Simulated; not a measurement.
# SiRh (Pm-3m): Grüneisen parameters, part 2 of 2

Wanted: mode Grüneisen parameters of SiRh (Pm-3m).

DFT PBEsol, scalar-relativistic, plane waves, PAW; PAW set soft_1.

So far, highest frequency on the path or at a solved wavevector (cm⁻¹): step 2 (phonons on a q mesh) 355; step 4 (phonons at the other volume, volume ratio 0.97) 376.

## Step 5: Relaxing at another volume, volume ratio 1.03

The volume is scaled by 1.03 and held; symmetry leaves nothing to relax, so this is a single point. The modes can then be followed against volume.

Input file input.yaml:

```yaml
crystal:
  lattice:
    - [2.9764333557, 0.0, 0.0]
    - [0.0, 2.9764333557, 0.0]
    - [0.0, 0.0, 2.9764333557]
  atoms:
    - { symbol: Si, position: [0.5, 0.5, 0.5] }
    - { symbol: Rh, position: [0.0, 0.0, 0.0] }
kpoints:
  mp_grid: { grid: [16, 16, 16] }
hamiltonian:
  xc: pbesol
  pseudopotentials: { kind: paw, paw: { folder: soft_1 }, xc_functional: pbe }
scf:
  occupations: { method: methfessel_paxton, width: 0.2 }
output:
  forces: true
  stress: true
  eigenvalues: true
```

Started as:

```
$ dft run input.yaml --threads 4 --pin off --max-ram 10240MiB --backend cpu --events-out ev --progress --plain --runs-dir out
```

Numbers of over 12 decimals in the logs are rounded to 6 here.

The program printed:

```text
[...]
Crystal: 2 atoms, lattice volume = 26.369 Å³
Basis set: ecut = 420 eV, 485 PW (Γ), exchange–correlation on 40×40×40 points (8 copies of the dense FFT grid, shifted against one another)
Bands: 15, of which v1, the nominal top of the filled ones, is band 11 counted from 1 (10 counted from 0)
Symmetry: 48 space group operations
[...]
k-points: 165 of 4096
[...]
--- Band table (eV; the first three rows and the last of 165) ---
  k-point 0: bands = [... 7 lower, 16.1758, 16.1758, 16.1758, 20.2854, 20.2854, 20.2854, 26.5855, 26.5855]
  k-point 1: bands = [... 7 lower, 16.0617, 16.0617, 16.1848, 19.9565, 20.4562, 20.4562, 26.4560, 26.8149]
  k-point 2: bands = [... 7 lower, 15.7730, 15.7730, 16.2105, 19.2163, 20.9164, 20.9164, 26.0983, 27.1214]
  k-point 164: bands = [... 7 lower, 14.5312, 17.5402, 17.5402, 20.2875, 20.2875, 20.2875, 22.8814, 22.8814]
[key lines of the parts left out:]
SCF converged after 7 iterations
Free energy (F): -6961.498178 eV
Fermi energy:    18.049792 eV
P = ⅓ Tr σ = -6.4815 GPa (-64.815 kbar)
```

Wall time 1.2 s (4 threads of Arm Neoverse V1, shared host); peak memory 0.34 GiB; 3.8 s of CPU time.

Numbers from this step:

- pressure: -6.481 GPa
- volume per atom: 13.18 Å³

The run ends at a pressure of -6.48 GPa.

## Step 6: Phonons at the other volume, volume ratio 1.03

The phonons are repeated at this volume on the same k and q meshes.

input.yaml: that of step 5 with these lines changed.

```diff
@@ -16,4 +16,11 @@
 output:
-  forces: true
-  stress: true
   eigenvalues: true
+phonons:
+  method: dfpt
+  qmesh: [4, 4, 4]
+  temperatures: { t_max: 1000, t_step: 50 }
+  qpath:
+    path:
+      - [[0.0, 0.0, 0.0], [0.0, 0.5, 0.0], [0.5, 0.5, 0.0], [0.0, 0.0, 0.0], [0.5, 0.5, 0.5], [0.0, 0.5, 0.0]]
+      - [[0.5, 0.5, 0.5], [0.5, 0.5, 0.0]]
+    npoints: 10
```

The program printed:

```text
[...]
Crystal: 2 atoms, lattice volume = 26.369 Å³
Basis set: ecut = 420 eV, 485 PW (Γ), exchange–correlation on 40×40×40 points (8 copies of the dense FFT grid, shifted against one another)
Bands: 15, of which v1, the nominal top of the filled ones, is band 11 counted from 1 (10 counted from 0)
Symmetry: 48 space group operations
k-points: 165 of 4096
[...]
k-point 164: bands = [... 7 lower, 14.5312, 17.5402, 17.5402, 20.2875, 20.2875, 20.2875, 22.8814, 22.8814]
[...]
ASR residual: 4.278e-5 → 0.000e0 eV/Å²; symmetrization residual: 1.066e-6 eV/Å²
  ASR residual per site (eV/Å²): 4.28e-5 2.75e-5
  Γ frequencies (cm⁻¹): 0.00 0.00 0.00 170.46 170.46 170.46
--- Phonons (arbitrary-q DFPT): 10 irreducible q on the 4×4×4 mesh ---
[...]
interpolated dispersion: 62 rows × 6 modes
[...]
[key lines of the parts left out:]
SCF converged after 8 iterations
Free energy (F): -6961.498178 eV
Fermi energy:    18.049791 eV
```

It took 5.3 min on 4 threads; peak memory 2.2 GiB; 20 min of CPU time.

Numbers from this step:

| Item | Value |
| --- | --- |
| sum-rule residual before enforcement | 4.28e-5 eV/Å² |
| lowest frequency on the path | -116.9 cm⁻¹ |
| highest frequency on the path or at a solved wavevector | 335 cm⁻¹ |
| highest optical mode at the zone centre (no LO-TO term) | 170.5 cm⁻¹ |
| lowest optical zone-centre mode | 170.5 cm⁻¹ |
| lowest mode on the q mesh (acoustic modes at Γ apart) | -116.9 cm⁻¹ |

The highest optical mode at the zone centre (no LO-TO term) is 170.5 cm⁻¹, -24.8 cm⁻¹ against the base run.

## Step 7: Grüneisen parameters

The Grüneisen parameter of a mode is minus the logarithmic change of its frequency with volume, −d ln ω / d ln V; weighted by heat capacity it gives the expansion.

This step gave:

| Item | Value |
| --- | --- |
| bulk modulus | 236.4 GPa |

The phonon branches at the labelled points (cm⁻¹):

| point | branch 1 | branch 2 | branch 3 | branch 4 | branch 5 | branch 6 |
| --- | --- | --- | --- | --- | --- | --- |
| Γ | 0 | 0 | 0 | 195 | 195 | 195 |
| halfway | -11 | 61 | 61 | 217 | 217 | 268 |
| X | 58 | 58 | 112 | 244 | 244 | 355 |
| halfway | -40 | 71 | 117 | 213 | 252 | 307 |
| M | 79 | 79 | 83 | 184 | 245 | 245 |
| halfway | -91 | 11 | 76 | 214 | 229 | 299 |
| Γ | 0 | 0 | 0 | 195 | 195 | 195 |
| halfway | -117 | -117 | 8 | 243 | 243 | 270 |
| R | 115 | 115 | 115 | 285 | 285 | 285 |
| halfway | -87 | 70 | 123 | 223 | 261 | 288 |
| X | 58 | 58 | 112 | 244 | 244 | 355 |
| jump to R | 115 | 115 | 115 | 285 | 285 | 285 |
| halfway | 66 | 94 | 94 | 236 | 266 | 266 |
| M | 79 | 79 | 83 | 184 | 245 | 245 |

The same for volume x 0.97:

| point | branch 1 | branch 2 | branch 3 | branch 4 | branch 5 | branch 6 |
| --- | --- | --- | --- | --- | --- | --- |
| Γ | 0 | 0 | 0 | 220 | 220 | 220 |
| X | 70 | 70 | 127 | 263 | 263 | 376 |
| M | 80 | 80 | 93 | 206 | 273 | 273 |
| Γ | 0 | 0 | 0 | 220 | 220 | 220 |
| R | 130 | 130 | 130 | 304 | 304 | 304 |
| X | 70 | 70 | 127 | 263 | 263 | 376 |
| R | 130 | 130 | 130 | 304 | 304 | 304 |
| M | 80 | 80 | 93 | 206 | 273 | 273 |

The same for volume x 1.03:

| point | branch 1 | branch 2 | branch 3 | branch 4 | branch 5 | branch 6 |
| --- | --- | --- | --- | --- | --- | --- |
| Γ | 0 | 0 | 0 | 170 | 170 | 170 |
| X | 45 | 45 | 99 | 224 | 224 | 335 |
| M | 72 | 78 | 78 | 161 | 218 | 218 |
| Γ | 0 | 0 | 0 | 170 | 170 | 170 |
| R | 100 | 100 | 100 | 266 | 266 | 266 |
| X | 45 | 45 | 99 | 224 | 224 | 335 |
| R | 100 | 100 | 100 | 266 | 266 | 266 |
| M | 72 | 78 | 78 | 161 | 218 | 218 |

The first set of phonon branches as a text plot (rows in cm⁻¹):

```
    366 |
    345 |      ****                                    ***
    325 |     *    *                                  *
    304 |    *             ***                       *
    284 |           *     *   *        *    *********     **
    263 |   *        **  *           ** *****    * ***     ****
    243 |     ***************  *        *         *   ****  ** **
    222 |  ***    **         ** *   ****           ****
    202 |***        **   ****  ******                         **
    181 |             ***                                       *
    160 |
    140 |
    119 |       *****                       ***************
     99 |      *     **                    * *  ***        ***
     78 |     *     ***********     *       *    * **       * ***
     58 |   ********  *  *     **  * **  **          *****   **
     37 | ** *       *     **   **                *
     17 |**                  **  *      *
     -4 |  **             *       *    *
    -25 |         * *            * *       *           *
    -45 |          *
    -66 |                  **   *   *              *  *
    -86 |                    ***     **  **         **
   -107 |                              **
         Γ      X      M          Γ            R        X|R     M
```

## Step 8: Results

| Item | Value |
| --- | --- |
| bulk modulus | 236 GPa |

In words: No expansion is given, because modes are imaginary at one volume or more. The highest optical mode at Γ goes from 220 to 170 cm⁻¹ as the cell grows, a Grüneisen parameter of 4.28. Branches are matched by rank, so values near crossings are rough. With no gap, or one that is small against the smearing, the frequencies hang on the k mesh and the smearing, most of all near Kohn anomalies. The phonon runs are without spin polarisation, although the cell has an odd electron count. The PAW files were made for PBE and serve the other functionals too.

[Logs are printed without paths, hosts, clocks, repeated set-up lines and the standing remarks that a program may print on its own settings, such as how far it seeks lower states.]

[Hosts, paths, dates, database ids (printed as entryN), source tags and the programs' standing remarks are cut or masked in the printed files.]
